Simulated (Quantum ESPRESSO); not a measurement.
# Energy-loss spectra of TlBr at finite momentum, part 2 of 2

What would EELS show for TlBr at finite q?

Quantum ESPRESSO 7.5; DFT, PBE, plane waves with norm-conserving potentials (PseudoDojo), scalar-relativistic, Liouville-Lanczos linear response at finite momentum transfer.

So far. Step 2 (Ground state): There is a gap, 1.86 eV on this mesh (points off the mesh can give less).

### 4. Loss function, TDDFT (continued)

|q| = 0.30 Å⁻¹. The momentum lies along (1.00, 0.00, 0.00); sum at mesh points, not converged in k. Table of loss function −Im 1/ε(q,E), q = 0.30 Å⁻¹ by energy loss; read off at these points:

| energy loss (eV) | loss function −Im 1/ε(q,E), q = 0.30 Å⁻¹ |
| --- | --- |
| 0 | 0 |
| 1 | 0.00270 |
| 2 | 0.00583 |
| 3 | 0.0102 |
| 4 | 0.0180 |
| 5 | 0.0457 |
| 6 | 0.175 |
| 7 | 0.289 |
| 8 | 0.388 |
| 9 | 0.476 |
| 10 | 0.551 |
| 11 | 0.617 |
| 12 | 0.679 |
| 13 | 0.745 |
| 14 | 0.816 |
| 15 | 0.891 |
| 16 | 0.954 |
| 17 | 0.983 |
| 18 | 0.957 |
| 19 | 0.882 |
| 20 | 0.787 |
| 21 | 0.700 |
| 22 | 0.635 |
| 23 | 0.592 |
| 24 | 0.566 |
| 25 | 0.552 |
| 26 | 0.540 |
| 27 | 0.527 |
| 28 | 0.508 |
| 29 | 0.482 |
| 30 | 0.453 |
| 31 | 0.421 |
| 32 | 0.390 |
| 33 | 0.359 |
| 34 | 0.329 |
| 35 | 0.301 |
| 36 | 0.275 |
| 37 | 0.251 |
| 38 | 0.231 |
| 39 | 0.215 |
| 40 | 0.204 |

The loss function −Im 1/ε(q,E), q = 0.30 Å⁻¹ has its highest peak at 17.0 eV.

### 5. Loss function, RPA

File eels.in:

```
&lr_input
  prefix = 'x'
  outdir = './tmp'
  restart = .false.
/
&lr_control
  calculator = 'lanczos'
  itermax = 300
  q1 = 0.19003
  q2 = 0.0
  q3 = 0.0
  approximation = 'RPA_with_CLFE'
  pseudo_hermitian = .true.
/
```

File spectrum.in:

```
&lr_input
  prefix = 'x'
  outdir = './tmp'
  eels = .true.
  itermax0 = 300
  itermax = 20000
  extrapolation = 'osc'
  epsil = 0.02205
  units = 1
  start = 0.0
  end = 40
  increment = 0.08
/
```

Run with:

```console
mpirun -n 4 turbo_eels.x -nk 4 -in eels.in
turbo_spectrum.x -in spectrum.in
```

Output:

```text
[banner, memory and clock lines left out]

     IMPORTANT: XC functional enforced from input :
     Exchange-correlation= PBE
                           (   1   4   3   4   0   0   0)
     Any further DFT definition will be discarded

     G-vector sticks info

     I. Timrov, N. Vast, R. Gebauer, and S. Baroni,
     Electron energy loss and inelastic x-ray scattering cross sections
     from time-dependent density-functional perturbation theory
     Phys. Rev. B 88, 064301 (2013); ibid. 91, 139901 (2015).

     I. Timrov, N. Vast, R. Gebauer, and S. Baroni,
[...]
Lanczos iteration:    299
     alpha(00000299)=  0.000000
     beta (00000299)= 34.899414
     gamma(00000299)= 34.899414
     z1=       1  0.000000000000000E+00  0.000000000000000E+00

     Lanczos iteration:    300
     alpha(00000300)=  0.000000
     beta (00000300)= 35.364197
     gamma(00000300)= 35.364197
     z1=       1 -0.655246058772046E-02  0.845316608255430E-16
     End of Lanczos iterations

     Finished linear response calculation...

                                        0.00s GPU  (     150 calls)
                                        0.00s GPU  (    2250 calls)

     US routines

     EELS routines
                                        0.00s GPU  (     150 calls)
```

It took 3.2 min on 4 MPI ranks of Arm Neoverse V1, shared host; peak memory 0.18 GiB; 13 min of CPU time.

Numbers from this step:

- f-sum rule violated by: 45.63 %
- centre of weight of the strongest loss peak in the window: 17.30 eV

|q| = 0.30 Å⁻¹. The momentum lies along (1.00, 0.00, 0.00); sum at mesh points, not converged in k. Table of loss function −Im 1/ε(q,E), q = 0.30 Å⁻¹ by energy loss; read off at these points:

| energy loss (eV) | loss function −Im 1/ε(q,E), q = 0.30 Å⁻¹ |
| --- | --- |
| 0.0 | 0 |
| 2.0 | 0.00585 |
| 4.0 | 0.0180 |
| 6.0 | 0.180 |
| 8.0 | 0.407 |
| 10.0 | 0.566 |
| 12.0 | 0.681 |
| 14.0 | 0.794 |
| 16.0 | 0.886 |
| 16.6 | 0.893 |
| 18.0 | 0.851 |
| 20.0 | 0.705 |
| 22.0 | 0.594 |
| 24.0 | 0.554 |
| 26.0 | 0.540 |
| 28.0 | 0.502 |
| 30.0 | 0.441 |
| 32.0 | 0.378 |
| 34.0 | 0.325 |
| 36.0 | 0.276 |
| 38.0 | 0.233 |
| 40.0 | 0.202 |

The centre of weight of the strongest loss peak goes from 17.2 to 17.3 eV, at about the same cost.

### 6. Results

* centre of weight of the strongest loss peak in the window (loss function, TDDFT, q = 0.30 per Å): 17.2 eV
* centre of weight of the strongest loss peak in the window (loss function, RPA, q = 0.30 per Å): 17.3 eV

**Reading.** The centre of weight of the loss peak changes by under 1 % in “loss function, RPA”. At q = 0.30 Å⁻¹ the loss function has distinct maxima near 17.1 eV. Heights and fine structure depend on the k-mesh and the broadening typed, and on the length of the Lanczos chain. Spin-orbit coupling is left out although heavy atoms are present. The window ends at 40 eV, and stronger loss can lie above it. Excitons are missing, and the PBE gap shifts the onset of loss.

[Machine, clock, banner and «Message from routine» lines are left out of the logs.]

[Logs are printed without paths, hosts, clocks, repeated set-up lines and the standing remarks that a program may print on its own settings, such as how far it seeks lower states.]

[Hosts, paths, dates, database ids (printed as entryN), source tags and the programs' standing remarks are cut or masked in the printed files.]
